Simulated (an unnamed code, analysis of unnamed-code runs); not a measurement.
# Can an added hole hop between F atoms in K2TiF6 (P-3m1)?, part 2 of 2

Question: does an added hole stay on the F atom where it is started in K2TiF6 (P-3m1), and if so, how high is the barrier for a hop to another F site nearby? Model: a cell of 54 host atoms.

unnamed code; plane-wave PAW DFT, PBEsol+U; relaxation of all atoms of a supercell at fixed charge in a uniform background; PAW set soft_1.

So far. Step 2 (The cell without the carrier): The largest displacement from an ideal site is 0.079 Å. Step 3 (The hole on the first site): The largest changes of the moments are 0.94 μB on F15, 0.01 μB on F21 and 0.01 μB on F23. The largest part sits on the chosen site.

## 4. The hole on the second site

The same start is made on the second site, to get the end of the hop.

File B.relax/input.yaml:

```yaml
crystal:
  lattice:
    - [8.56746881, 4.94643042, 0.0]
    - [-8.56746881, 4.94643042, 0.0]
    - [0.0, 0.0, 9.27479502]
  atoms:
    - { symbol: K, position: [-0.000305, 0.666511, 0.340892] }
    - { symbol: K, position: [0.332839, 0.333184, 0.340956] }
[... 12 atom lines left out ...]
    - { symbol: F, position: [0.667748, 0.490875, 0.386688] }
[... 1 atom line left out ...]
    - { symbol: F, position: [0.508532, 0.177042, 0.386581] }
[... 15 atom lines left out ...]
    - { symbol: K, position: [0.66633, 0.666448, 0.657881] }
[... 2 atom lines left out ...]
    - { symbol: Ti, position: [0.6873, 0.333138, 0.483957] }
[... 11 atom lines left out ...]
    - { symbol: F, position: [0.824098, 0.489292, 0.611237] }
[... 1 atom line left out ...]
    - { symbol: F, position: [0.510166, 0.334634, 0.61139], spin: 1.0 }
[... 3 atom lines left out ...]
    - { symbol: F, position: [0.664803, 0.175341, 0.611123] }
total_charge: 1
basis:
  ecutwfc: 420
  xc_grid: 2
hamiltonian:
  xc: pbesol
  hubbard:
    sites: [{ species: F, l: p, u_eff: 7.0 }]
    projectors: ortho-atomic
  pseudopotentials: { kind: paw, paw: { folder: soft_1 }, xc_functional: pbe }
kpoints:
  mp_grid: { grid: [1, 1, 1] }
magnetization:
  spin_polarized: true
  initial_magnetization: 1
  spin_locking: { lock_magnetization: hard }
scf:
  occupations: { method: fermi_dirac, width: 0.01 }
  max_iter: 120
  lower_state_search: "off"
output:
  forces: true
relax:
  f_tol: 0.015
  max_steps: 70
  escape_saddle: false
checkpoint:
  write: "../B.relax.run"
  compress: false
  write_wavefunctions: true
  write_every: 100000
```

The run is started by

```console
$ dft run input.yaml --threads 4 --pin off --max-ram 9420MiB --backend cpu --events-out ev --progress --plain --runs-dir out
```

Numbers of over 12 decimals in the logs are rounded to 6 here.

What it wrote:

```text
[...]
Crystal: 54 atoms, lattice volume = 786.102 Å³
Basis set: ecut = 420 eV, 15427 PW (Γ), exchange–correlation on 144×144×128 points (8 copies of the dense FFT grid, shifted against one another)
Bands: 270, of which v1, the nominal top of the filled ones, is band 216 counted from 1 (215 counted from 0)
Symmetry: 1 space group operations
[...]
k-points: 1
[...]
Starting moments: Σ|m| = 1 μB on 1 of 54 sites
[...]
SCF iter   1: F=—  HF=-61901.400123 eV  |F-HF|=—  |Δ(HF+E_count)|=         —  Δρ=5.22e-2 (↑4.83e-2 ↓5.22e-2)  dr2=7.56e1  dr2_m=5.71e-1  M=1.000 μB ∫|m|=1.219 μB  β_m=0.30  ethr=3.10e-3  ⟨swp⟩=5.0  Hψ=1826  notcnv=0  defer=46
[...]
Occupation matrices written to <dir>
--- Relaxed structure (10 steps of the walk, 10 accepted, 0 SCFs on fresh bases) ---
  F+E_penalty+E_count = -61885.61488063 eV   max|allowed force component| = 7.414e-3 eV/Å
  atoms:
    - { symbol: K, position: [0.019036, 0.684191, 0.334221] }
    - { symbol: K, position: [0.321749, 0.333493, 0.330205] }
    [... 8 atoms left out ...]
    - { symbol: F, position: [0.490262, 0.666663, 0.381128] }
    - { symbol: F, position: [0.827823, 0.329727, 0.360410] }
    [... 2 atoms left out ...]
    - { symbol: F, position: [0.646601, 0.482187, 0.407885] }
    [... 1 atom left out ...]
    - { symbol: F, position: [0.495067, 0.186730, 0.408112] }
    [... 15 atoms left out ...]
    - { symbol: K, position: [0.673475, 0.683541, 0.658199] }
    [... 2 atoms left out ...]
    - { symbol: Ti, position: [0.687390, 0.332511, 0.477505] }
    [... 11 atoms left out ...]
    - { symbol: F, position: [0.822552, 0.481383, 0.603495] }
    [... 1 atom left out ...]
    - { symbol: F, position: [0.497919, 0.335379, 0.654754] }
    [... 3 atoms left out ...]
    - { symbol: F, position: [0.668824, 0.181972, 0.603913] }
[key lines of the parts left out:]
SCF converged after 4 iterations
Magnetization: 1.0000 μB (216.0000 up, 215.0000 down)
Free energy (F): -61885.614881 eV
Fermi energy:    0.751677 (↑ 1.562143, ↓ 0.748357) eV
```

Elapsed: 2.4 min, on 4 threads of Arm Neoverse V1, shared host; peak memory 1.5 GiB; 9.3 min of CPU time.

Distances from F50 without and with the hole:

```
atom  without (Å)  with (Å)
Ti36         1.87      2.50
 F15         2.60      2.72
 F17         2.60      2.71
 F42         2.99      2.61
 F44         2.99      2.61
```

The largest changes of the moments are 0.94 μB on F50, 0.01 μB on F42 and 0.01 μB on F44. The largest part sits on the chosen site.

## 5. Points on the line between the two structures

All atoms move on the straight line between the two relaxed structures, 7.13 amu^1/2 Å long in mass-weighted terms. Each point starts from the state of the point before, once from either end, so that both localised states can be followed; the midpoint is also started with the carrier shared.

File A.x0500/input.yaml:

```yaml
crystal:
  lattice:
    - [8.56746881, 4.94643042, 0.0]
    - [-8.56746881, 4.94643042, 0.0]
    - [0.0, 0.0, 9.27479502]
  atoms:
    - { symbol: K, position: [0.017669, 0.680086, 0.337661] }
    - { symbol: K, position: [0.319179, 0.329842, 0.335632] }
[... 12 atom lines left out ...]
    - { symbol: F, position: [0.657382, 0.492802, 0.376174], spin: 1.0 }
[... 1 atom line left out ...]
    - { symbol: F, position: [0.504908, 0.182904, 0.401688] }
[... 15 atom lines left out ...]
    - { symbol: K, position: [0.669863, 0.680568, 0.663629] }
[... 2 atom lines left out ...]
    - { symbol: Ti, position: [0.676333, 0.321774, 0.499599] }
[... 11 atom lines left out ...]
    - { symbol: F, position: [0.818759, 0.491441, 0.597395] }
[... 1 atom line left out ...]
    - { symbol: F, position: [0.508706, 0.346486, 0.622897] }
[... 3 atom lines left out ...]
    - { symbol: F, position: [0.665664, 0.174884, 0.621332] }
total_charge: 1
basis:
  ecutwfc: 420
  xc_grid: 2
hamiltonian:
  xc: pbesol
  hubbard:
    sites: [{ species: F, l: p, u_eff: 7.0 }]
    projectors: ortho-atomic
  pseudopotentials: { kind: paw, paw: { folder: soft_1 }, xc_functional: pbe }
kpoints:
  mp_grid: { grid: [1, 1, 1] }
magnetization:
  spin_polarized: true
  initial_magnetization: 1
  spin_locking: { lock_magnetization: hard }
scf:
  occupations: { method: fermi_dirac, width: 0.01 }
  max_iter: 120
  lower_state_search: "off"
output:
  forces: true
  eigenvalues: true
  eigenstates: { localisation: true }
  write_density: true
  write_potential: true
  volumetric_format: npy
checkpoint:
  read: "../A.x0375.run"
  write: "../A.x0500.run"
  compress: false
  write_wavefunctions: true
  write_every: 100000
```

What it wrote:

```text
[...]
Warning: checkpoint.read: the run can stay near the saved state's solution: 54 site(s) moved relative to the saved geometry (max |Δs| = 8.102e-3 fractional); [...]
[...]
Crystal: 54 atoms, lattice volume = 786.102 Å³
Basis set: ecut = 420 eV, 15427 PW (Γ), exchange–correlation on 144×144×128 points (8 copies of the dense FFT grid, shifted against one another)
Bands: 270, of which v1, the nominal top of the filled ones, is band 216 counted from 1 (215 counted from 0)
Symmetry: 1 space group operations
[...]
k-points: 1
[...]
Starting moments: Σ|m| = 1 μB on 1 of 54 sites; this step starts from the density that it was given
[...]
SCF iter  36: F=-61884.613677 eV  HF=-61884.613677 eV  |F-HF|=4.55e-9  |Δ(HF+E_count)|=  4.58e-10  Δρ=1.17e-6 (↑2.47e-7 ↓1.17e-6)  dr2=1.24e-8  dr2_m=2.33e-9  M=1.000 μB ∫|m|=1.165 μB  ethr=1.11e-11  ⟨swp⟩=5.0  Hψ=2693  notcnv=0
SCF 1 converged in 36 iterations: F = -61884.613677 eV  dr2 = 1.24e-8
[...]
SCF converged after 36 iterations
Stability checked in part: among states of this total moment the steps that led to this state did not find it unstable. No probe was made; neither looks for a lower state of another moment (fixed_total_moment; see scf.lower_state_search)
Magnetization: 1.0000 μB (216.0000 up, 215.0000 down)
Absolute magnetization: 1.1668 μB (∫|ρ↑−ρ↓|, with the PAW one-centre terms)
[...]
Per-site moments (μB) at R_I (Å): [(8.054600965335378e-5, 1.093223), (-0.000267738, 1.096478), (3.827576343384709e-6, 1.093424), [... 51 left out ...]
Free energy (F): -61884.613677 eV
[...]
Internal energy: -61884.613677 eV  (E = F + TS)
E sigma→0 (E₀):  -61884.613677 eV
Fermi energy:    0.078068 (↑ 1.281808, ↓ 0.078068) eV
[...]
--- Forces (eV/Å), atoms counted from 1 ---
  atom   1  K      0.03421539     0.10095142    -0.02260531
  atom   2  K     -0.04299278    -0.11098732     0.06146727
  [... 8 atoms left out ...]
  atom  11  F      0.12737478     0.04680556    -0.07761582
  atom  12  F     -0.13420722    -0.04952717     0.03225355
  [... 2 atoms left out ...]
  atom  15  F     -0.13771094    -0.18748588     0.11336006
  [... 1 atom left out ...]
  atom  17  F     -0.10715011    -0.17090824    -0.41907525
  [... 15 atoms left out ...]
  atom  33  K      0.00304143    -0.11338300     0.14587818
  [... 2 atoms left out ...]
  atom  36  Ti    -0.30297164    -1.28678345     1.88721287
  [... 11 atoms left out ...]
  atom  48  F     -0.15832509     0.41084889     0.02305541
  [... 1 atom left out ...]
  atom  50  F      1.04003867     0.96687097    -1.44387760
  [... 3 atoms left out ...]
  atom  54  F     -0.05213810     0.29540832    -0.38315751
  max |Σ_I F_I| component: 8.56e-5 eV/Å
--- Band table (eV) ---
[...]
Occupation matrices written to <dir>
```

Elapsed: 53 s, on 4 threads; peak memory 1.5 GiB.

Reading the cycles: dr2 is the Hartree energy of the density residual (eV), the measure of convergence; HF is the Harris–Foulkes estimate of the energy, which meets the free energy F at convergence.

States next to the filling edge at the first k-point, on the run's own zero (eigenstates.tsv). The participation number counts the atoms that a state is spread over, of 54; bands count from 0.

```
spin  band  energy (eV)  occupation  participation  largest share on  share
down   209       -1.086        1.00           16.4               F37   0.13
down   210       -1.070        1.00           20.0               F44   0.12
down   211       -1.062        1.00           16.8               F49   0.10
down   212       -1.041        1.00           14.2               F46   0.16
down   213       -1.030        1.00            9.2               F46   0.20
down   214       -0.426        1.00            2.2               F50   0.64
down   215        0.582        0.00            1.8               F15   0.71
down   216        3.666        0.00            1.6              Ti36   0.79
down   217        3.805        0.00            1.5              Ti36   0.80
down   218        3.909        0.00            1.5              Ti36   0.80
down   219        4.646        0.00            6.3               Ti8   0.26
  up   210       -1.106        1.00           20.1               F22   0.09
  up   211       -1.087        1.00           17.0               F37   0.14
  up   212       -1.079        1.00           17.3               F42   0.13
  up   213       -1.063        1.00           15.6               F49   0.11
  up   214       -1.047        1.00           12.8               F46   0.18
  up   215       -1.031        1.00            9.2               F46   0.20
  up   216        3.592        0.00            1.5              Ti36   0.82
  up   217        3.823        0.00            1.5              Ti36   0.80
  up   218        3.929        0.00            1.5              Ti36   0.80
  up   219        4.646        0.00            6.3               Ti8   0.26
  up   220        4.666        0.00            3.3               Ti9   0.50
```

Under PBEsol+U (7 eV) at the zone centre alone, the highest filled state is spin down, spread over 2 of 54 atoms, and the lowest empty one, 1.01 eV above it, is spin down, spread over 2 of 54 atoms.

The largest moments in the atoms' spheres: F15 0.71, F50 0.25, Ti36 -0.02, F21 0.01, F44 0.01, F23 0.00 μB.

Spin density in the ab plane at fractional z = 0.500, through the centre, with atoms of Ti within 0.45 Å of it.

Ten even steps from '_' (-3.26 × 1e-2 e/Å³) to '@' (1.61 × 1e-2 e/Å³), each cell a mean:
```
********************************************************
********************************************************
********************************************************
********************************************************
********************************************************
********************************************************
********************************************************
********************************************************
********************************************************
************************************######**************
**********************************##%%%%##**************
********************************##%%@@%%****************
**********************************####******************
******************************++++====++****************
******************************++==::::==++**************
**************************##**++==::::::--++************
******************************++++++::__..++************
**********************************++==::==**************
********************************************************
********************************************************
********************************************************
********************************************************
********************************************************
********************************************************
```
Columns run along a (9.9 Å), rows up along b (9.9 Å). Atoms in or near the plane, at fractional coordinates: Ti at (0.00, 0.00), Ti at (0.34, 0.66), Ti at (0.68, 0.32).

Valence density in the ab plane at fractional z = 0.500, through the centre, with atoms of Ti within 0.45 Å of it. It is the smooth field of the valence electrons, not physical close to the nuclei.

Ten steps, logarithmic in the rise over the least value, from '0' (0 e/Å³) to '9' (11 e/Å³), each cell a mean:
```
9732210000000000000000122479
6321100000000000000000112467
2210000001111111000000122233
2110000012211221000000122222
1100000122222221000001121111
0000001123443211000000110001
0000112257874211000000000000
0001122589973221000000000000
0001223699852211000000000000
0001123576421100000000000000
0001122333211000000000122100
0001222222210000001111232100
0001111111100000011122332100
0001100011000001112343321000
0000000000000011125775311000
0000000000000111268986221000
0000000000000112479974210000
0000000000000122478742100000
1111111000001233344311000000
2111221000001232222110000001
2222221000001221111100000012
4443211000001110000000000122
8863211000000000000000011236
9962221000000000000000122369
```
Columns run along a (9.9 Å), rows up along b (9.9 Å). Atoms in or near the plane, at fractional coordinates: Ti at (0.00, 0.00), Ti at (0.34, 0.66), Ti at (0.68, 0.32).

Electrostatic potential energy in the ab plane at fractional z = 0.500, through the centre, with atoms of Ti within 0.45 Å of it. With pseudopotentials it is smooth inside the atoms' cores, unlike the true potential.

Ten even steps from '_' (-40 eV) to '@' (10 eV), each cell a mean:
```
__..++%%@@@@@@@@@@@@@@@@@@@@@@@@@@@@@@@@@@@@@@@@%%==____
::**%%@@@@@@@@@@@@@@@@@@@@@@@@@@@@@@@@@@@@@@@@@@%%==....
##%%@@@@@@@@@@@@@@@@@@@@@@@@@@@@@@@@@@@@@@@@@@@@%%##****
@@@@@@@@@@@@@@@@@@@@@@@@@@@@@@@@@@@@@@@@@@@@@@@@@@%%%%@@
@@@@@@@@@@@@@@@@@@@@%%%%%%%%@@@@@@@@@@@@@@@@@@@@@@@@@@@@
@@@@@@@@@@@@@@@@%%**====**%%@@@@@@@@@@@@@@@@@@@@@@@@@@@@
@@@@@@@@@@@@@@##==..__..==%%@@@@@@@@@@@@@@@@@@@@@@@@@@@@
@@@@@@@@@@@@%%==______..++%%@@@@@@@@@@@@@@@@@@@@@@@@@@@@
@@@@@@@@@@%%**..______--##@@@@@@@@@@@@@@@@@@@@@@@@@@@@@@
@@@@@@@@@@%%**::....==##@@@@@@@@@@@@@@@@@@@@@@@@@@@@@@@@
@@@@@@@@@@%%##**++##%%@@@@@@@@@@@@@@@@@@@@@@@@@@@@@@@@@@
@@@@@@@@@@@@@@%%%%@@@@@@@@@@@@@@@@@@@@@@@@@@@@@@@@@@@@@@
@@@@@@@@@@@@@@@@@@@@@@@@@@@@@@@@@@@@%%%%%%%%%%@@@@@@@@@@
@@@@@@@@@@@@@@@@@@@@@@@@@@@@@@@@@@%%##++==++##%%@@@@@@@@
@@@@@@@@@@@@@@@@@@@@@@@@@@@@@@@@%%**--____::**%%@@@@@@@@
@@@@@@@@@@@@@@@@@@@@@@@@@@@@@@%%**::______::**%%@@@@@@@@
@@@@@@@@@@@@@@@@@@@@@@@@@@@@@@%%==________==%%@@@@@@@@@@
@@@@@@@@@@@@@@@@@@@@@@@@@@@@@@##==..__..==%%@@@@@@@@@@@@
@@@@@@@@@@@@@@@@@@@@@@@@@@@@@@%%**====**%%@@@@@@@@@@@@@@
@@@@@@@@@@@@@@@@@@@@@@@@@@@@@@%%%%%%%%@@@@@@@@@@@@@@@@@@
%%%%%%%%@@@@@@@@@@@@@@@@@@@@@@@@@@@@@@@@@@@@@@@@@@@@@@@@
++--==##%%@@@@@@@@@@@@@@@@@@@@@@@@@@@@@@@@@@@@@@@@@@@@##
____::**%%@@@@@@@@@@@@@@@@@@@@@@@@@@@@@@@@@@@@@@@@%%**::
____::##@@@@@@@@@@@@@@@@@@@@@@@@@@@@@@@@@@@@@@@@@@**::__
```
Columns run along a (9.9 Å; values clipped at the 3rd and 97th percentile), rows up along b (9.9 Å). Atoms in or near the plane, at fractional coordinates: Ti at (0.00, 0.00), Ti at (0.34, 0.66), Ti at (0.68, 0.32).

Free energies from the first end:

```
started from  fraction  energy (eV)  moment change on F15 (μB)  on F50 (μB)
  first site         0        0.000                       0.94         0.00
  first site     0.125        0.070                       0.94         0.01
  first site      0.25        0.276                       0.92         0.01
  first site     0.375        0.603                       0.90         0.03
  first site       0.5        1.001                       0.71         0.25
  first site     0.625        0.605                       0.03         0.90
 second site     0.875        0.071                       0.00         0.94
 second site      0.75        0.277                       0.01         0.92
 second site     0.625        0.605                       0.03         0.90
 second site       0.5        1.003                       0.28         0.69
 second site     0.375        0.603                       0.90         0.03
      shared       0.5        1.001                       0.71         0.25
 second site         1        0.000                       0.00         0.94
```

## 6. What came out

| Item | Value |
| --- | --- |
| barrier forward | 1.00 eV |
| barrier backward | 1.00 eV |
| distance of the two sites without the carrier | 2.60 Å |
| carrier at the midpoint | unevenly shared |

**Reading.** On this line the hole must cross 1.00 eV to hop 2.60 Å; both ends have the same energy within 0.005 eV. At the midpoint the carrier is unevenly shared between the two sites. With an assumed attempt frequency of 1e13 per second the rate at 300 K would be 2e-04 per second for this barrier, if every crossing succeeded. A straight line need not be the lowest path, so the true barrier at this U can be lower, or higher if the ends can still break their symmetry. No run compares the localised hole with one spread in the band, so its binding is unknown and the barrier may exceed it. Holes in halides commonly bind two halogen atoms into a pair. A U on single atoms favours the one-atom state followed here, and no pair was tried, so these numbers may not belong to the actual polaron. The program's search for lower electronic states was switched off in all runs, so that each state is followed; none is shown to be the lowest at its structure. No image-charge correction is applied; it nearly cancels along the line while the charge stays localised. Keep in mind: sampling at the zone centre alone can move energies of charged and open-shell states by tenths of an eV or more in cells of this size; gap and trapping depend on the U chosen (F p 7.0 eV).

[Logs are printed without paths, hosts, clocks, repeated set-up lines and the standing remarks that a program may print on its own settings, such as how far it seeks lower states.]

[Hosts, paths, dates, database ids (printed as entryN), source tags and the programs' standing remarks are cut or masked in the printed files.]
